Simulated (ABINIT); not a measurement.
# A GW chain in ABINIT: Diamond (Fd-3m, 2 atoms a cell)

Wanted: ground state, empty states, screening and self-energy for Diamond (Fd-3m, 2 atoms a cell).

Program: ABINIT 10.8.3. Level of theory: LDA and many-body steps on it, plane waves. Results are calculated unless marked as measured.

**What was measured.**

- Gap 5.47 eV: experimental band gap used as input; bulk crystal (quoted in “Enhanced Electron Emission Performance and Air‐Surface Stability in ScO‐Terminated Diamond for Thermionic Energy Converters”, 2024, pmc:11600692).

- Gap 5.5 eV: band gap, experimental literature value; bulk crystal (quoted in “Fermi level pinning by defects can explain the large reported carbon 1s binding energy variations in diamond”, 2019, arxiv:1902.02958).

## Step 1: The starting structure

It takes space group Fd-3m (No. 227, cubic). Conventional cell: a = 3.567 Å, b = 3.567 Å, c = 3.567 Å, α = 90.00°, β = 90.00°, γ = 90.00°. Nearest to C lie 4 C at 1.54 Å.

The cell and positions come from the Crystallography Open Database and are kept as given unless a step says otherwise.

## Step 2: Ground state

This step: ABINIT 10.8.3; DFT, LDA, plane waves, norm-conserving pseudopotentials.

The ground-state density comes first.

run.abi

```
acell 3*1.0 Angstrom
rprim 
  -0.000000000000 1.783370000000 1.783370000000
  1.783370000000 -0.000000000000 1.783370000000
  1.783370000000 1.783370000000 0.000000000000
ntypat 1
znucl 6
natom 2
typat 1 1
xred 
  0.000000000000 0.000000000000 -0.000000000000
  0.250000000000 0.250000000000 0.250000000000
pp_dirpath "pseudos"
pseudos "C.upf"
ecut 37
ngkpt 10 10 10
nshiftk 1
shiftk 0 0 0
kptopt 1
chksymbreak 0
nband 9
occopt 1
tolvrs 1e-10
nstep 60
prtwf 0
optforces 0
optstress 0
indata_prefix "in"
outdata_prefix "out"
tmpdata_prefix "tmp"
```

Launch:

```console
$ OMP_NUM_THREADS=1 mpirun -n 4 abinit run.abi > log
```

Numbers of over 12 decimals in the logs are rounded to 6 here.

What it wrote:

```text
.Version 10.8.3 of ABINIT. v10.8.2 released Aug 2026.

 Symmetries : space group Fd -3 m (#227); Bravais cF (face-center cubic)
================================================================================
 Values of the parameters that define the memory need of the present run
     intxc =       0    ionmov =       0      iscf =       7    lmnmax =       4
     lnmax =       4     mgfft =      30  mpssoang =       2    mqgrid =    3001
     natom =       2  nloc_mem =       1    nspden =       1   nspinor =       1
    nsppol =       1      nsym =      48    n1xccc =    2501    ntypat =       1
    occopt =       1   xclevel =       1
-    mband =           9        mffmem =           1         mkmem =          12
       mpw =         845          nfft =       27000          nkpt =          47
================================================================================
  Rough estimation (10% accuracy) of disk space for files :
================================================================================

--------------------------------------------------------------------------------
------------- Echo of variables that govern the present computation ------------
--------------------------------------------------------------------------------
 -outvars: echo values of preprocessed input variables --------
            acell      1.8897261259E+00  1.8897261259E+00  1.8897261259E+00 Bohr

      chksymbreak           0
             ecut      3.70000000E+01 Hartree
-          fftalg         312

              ixc       -1012
              kpt      0.00000000E+00  0.00000000E+00  0.00000000E+00
                       1.00000000E-01  0.00000000E+00  0.00000000E+00
                       2.00000000E-01  0.00000000E+00  0.00000000E+00
                       3.00000000E-01  0.00000000E+00  0.00000000E+00
                       4.00000000E-01  0.00000000E+00  0.00000000E+00
                       5.00000000E-01  0.00000000E+00  0.00000000E+00
                       1.00000000E-01  1.00000000E-01  0.00000000E+00
                       2.00000000E-01  1.00000000E-01  0.00000000E+00
                       3.00000000E-01  1.00000000E-01  0.00000000E+00
   [... 36 further rows ...]
                      -3.00000000E-01  4.00000000E-01  2.00000000E-01
                      -3.00000000E-01  5.00000000E-01  2.00000000E-01
         kptrlatt       10    0    0      0   10    0      0    0   10
          kptrlen      4.76601409E+01
P           mkmem          12
            natom           2
            nband           9
            ngfft          30      30      30
             nkpt          47
            nstep          60
             nsym          48
           ntypat           1
              occ      2.000000  2.000000  2.000000  2.000000  0.000000  0.000000
[...]
optforces           0
        optstress           0
            prtwf           0
            rprim     -0.0000000000E+00  1.7833700000E+00  1.7833700000E+00
[...]
spgroup         227

           tolvrs      1.00000000E-10

             xred      0.0000000000E+00  0.0000000000E+00  0.0000000000E+00
[...]
znucl        6.00000

================================================================================

 chkinp: Checking input parameters for consistency.

================================================================================
== DATASET  1 ==================================================================
-   mpi_nproc: 4, omp_nthreads: 1 (-1 if OMP is not activated)

--- !DatasetInfo
iteration_state: {dtset: 1, }
dimensions: {natom: 2, nkpt: 47, mband: 9, nsppol: 1, nspinor: 1, nspden: 1, mpw: 845, }
cutoff_energies: {ecut:  37.0, pawecutdg:  -1.0, }
electrons: {nelect:   8.00000000E+00, charge:   0.00000000E+00, occopt:   1.00000000E+00, tsmear:   1.00000000E-02, }

 Real(R)+Recip(G) space primitive vectors, cartesian coordinates (Bohr,Bohr^-1):
 R(1)=  0.0000000  3.3700809  3.3700809  G(1)= -0.1483644  0.1483644  0.1483644
 R(2)=  3.3700809  0.0000000  3.3700809  G(2)=  0.1483644 -0.1483644  0.1483644
 R(3)=  3.3700809  3.3700809  0.0000000  G(3)=  0.1483644  0.1483644 -0.1483644
 Unit cell volume ucvol=  7.6551017E+01 bohr^3
 Angles (23,13,12)=  6.00000000E+01  6.00000000E+01  6.00000000E+01 degrees

 getcut: wavevector=  0.0000  0.0000  0.0000  ngfft=  30  30  30
         ecut(hartree)=     37.000   => boxcut(ratio)=   2.30135

 getcut : COMMENT -
  Note that boxcut > 2.2 ; recall that boxcut=Gcut(box)/Gcut(sphere) = 2
  is sufficient for exact treatment of convolution.
  Such a large boxcut is a waste : you could raise ecut
  e.g. ecut=   48.989798 Hartrees makes boxcut=2

--- Pseudopotential description ------------------------------------------------
- C Generated using ONCVPSP code by D. R. Hamann
-  6.00000   4.00000  180309                  znucl, zion, pspdat
12 -1012 1 -1 1234                            pspcod,pspxc,lmax,lloc,mmax
     nproj     2     2
  pspatm : epsatm=    4.35103003
         --- l  ekb(1:nproj) -->
[...]
1   -4.185684   -0.892924
 pspatm: atomic psp has been read  and splines computed

   6.96164805E+01                                ecore*ucvol(ha*bohr**3)
--------------------------------------------------------------------------------

_setup2: Arith. and geom. avg. npw (full set) are     822.485     822.457

================================================================================

--- !BeginCycle
iteration_state: {dtset: 1, }
solver: {iscf: 7, nstep: 60, nline: 4, wfoptalg: 0, }
tolerances: {tolvrs: 1.00E-10, }

     iter   Etot(hartree)      deltaE(h)  residm     vres2
 ETOT  1  -12.045968769782    -1.205E+01 1.523E-01 7.209E+01
 ETOT  2  -12.063805947232    -1.784E-02 6.665E-03 2.061E-01
 ETOT  3  -12.063825716639    -1.977E-05 3.224E-03 6.572E-03
 ETOT  4  -12.063826148751    -4.321E-07 1.602E-03 5.775E-06
 ETOT  5  -12.063826149108    -3.574E-10 1.268E-03 5.807E-09
 ETOT  6  -12.063826149108     1.030E-13 1.212E-03 4.572E-11

 At SCF step    6       vres2   =  4.57E-11 < tolvrs=  1.00E-10 =>converged.

--- !ResultsGS
iteration_state: {dtset: 1, }
comment   : Summary of ground state results
lattice_vectors:
- [ -0.0000000,   3.3700809,   3.3700809, ]
- [  3.3700809,  -0.0000000,   3.3700809, ]
- [  3.3700809,   3.3700809,   0.0000000, ]
lattice_lengths: [   4.76601,    4.76601,    4.76601, ]
lattice_angles: [ 60.000,  60.000,  60.000, ] # degrees, (23, 13, 12)
lattice_volume:   7.6551017E+01
convergence: {deltae:  1.030E-13, res2:  4.572E-11, residm:  1.212E-03, diffor:  0.000E+00, }
etotal    :  -1.20638261E+01
entropy   :   0.00000000E+00
fermie    :   3.68790911E-01
cartesian_stress_tensor: null
pressure_GPa: null
xred      :
- [  0.0000E+00,   0.0000E+00,   0.0000E+00,  C]
- [  2.5000E-01,   2.5000E-01,   2.5000E-01,  C]
cartesian_forces: null
force_length_stats: {min: null, max: null, mean: null, }

 Integrated electronic density in atomic spheres:
 ------------------------------------------------
 Atom  Sphere_radius  Integrated_density
    1        2.00000          4.69161343
    2        2.00000          4.65376417
================================================================================

 ----iterations are completed or convergence reached----

 Mean square residual over all n,k,spin=   61.993E-07; max=  12.116E-04
 reduced coordinates (array xred) for    2 atoms
       0.000000000000      0.000000000000      0.000000000000
       0.250000000000      0.250000000000      0.250000000000
 rms dE/dt=  0.0000E+00; max dE/dt=  0.0000E+00; dE/dt below (all hartree)
    1       0.000000000000      0.000000000000      0.000000000000
    2       0.000000000000      0.000000000000      0.000000000000

 cartesian coordinates (angstrom) at end:
    1      0.000000     0.000000     0.000000
    2      0.891685     0.891685     0.891685
 length scales=  1.889726125908  1.889726125908  1.889726125908 bohr
              =  1.000000000000  1.000000000000  1.000000000000 angstroms
 prteigrs : about to open file out_EIG
 Fermi (or HOMO) energy (hartree) =   0.36879   Average Vxc (hartree)=  -0.50413
 Eigenvalues (hartree) for nkpt=  47  k points:
 kpt#   1, nband=  9, wtk=  0.00100, kpt=  0.0000  0.0000  0.0000 (reduced coord)
  -0.41574    0.36879    0.36879    0.36879    0.57315    0.57315    0.57315    0.86555
   1.06680
 prteigrs : prtvol=0 or 1, do not print more k-points.

--- !EnergyTerms
iteration_state     : {dtset: 1, }
comment             : Components of total free energy in Hartree
kinetic             :  8.52275355347911E+00
hartree             :  9.56771026470832E-01
xc                  : -4.33221440732825E+00
Ewald energy        : -1.27873442426994E+01
psp_core            :  9.09412870299240E-01
local_psp           : -4.68051972096022E+00
non_local_psp       : -6.52685228369418E-01
total_energy        : -1.20638261491081E+01
total_energy_eV     : -3.28273432947746E+02
band_energy         :  3.27132636195771E-01

== END DATASET(S) ==============================================================
================================================================================

 -outvars: echo values of variables after computation  --------
           etotal     -1.2063826149E+01
            nband           9
             nkpt          47
          spgroup         227
 [... the other variables as echoed above ...]

 Calculation completed.
```

Wall time 3.6 s (4 MPI ranks of Arm Neoverse V1, shared host); peak memory 0.24 GiB; 14 s of CPU time.

This step gave:

* total energy: -328.2734 eV
* gap: 4.179 eV
* k of the valence top: 0, 0, 0
* k of the conduction bottom: 0.4, 0.4, 0
* least direct gap: 5.561 eV

The gap is indirect, with the least direct gap 1.38 eV higher.

[end of part 1 of 3]

[Paths, hosts, dates, memory and timing lines, banners, echoed tables and standing remarks are left out of the program output.]

[Logs are printed without paths, hosts, clocks, repeated set-up lines and the standing remarks that a program may print on its own settings, such as how far it seeks lower states.]

[Runs of the session that timed out or met a known fault of the program may be left out.]

[Hosts, paths, dates, database ids (printed as entryN), source tags and the programs' standing remarks are cut or masked in the printed files.]

[G0W0 gaps are taken among the corrected bands and points alone; a level outside them can change the order at an edge.]

[Where the unnamed code stands beside ABINIT at settings called matched, ABINIT's density can come from a denser mesh and the files from another edition; pairs whose starting gaps differed by over 0.03 eV were left out, so agreement reads better than it is.]
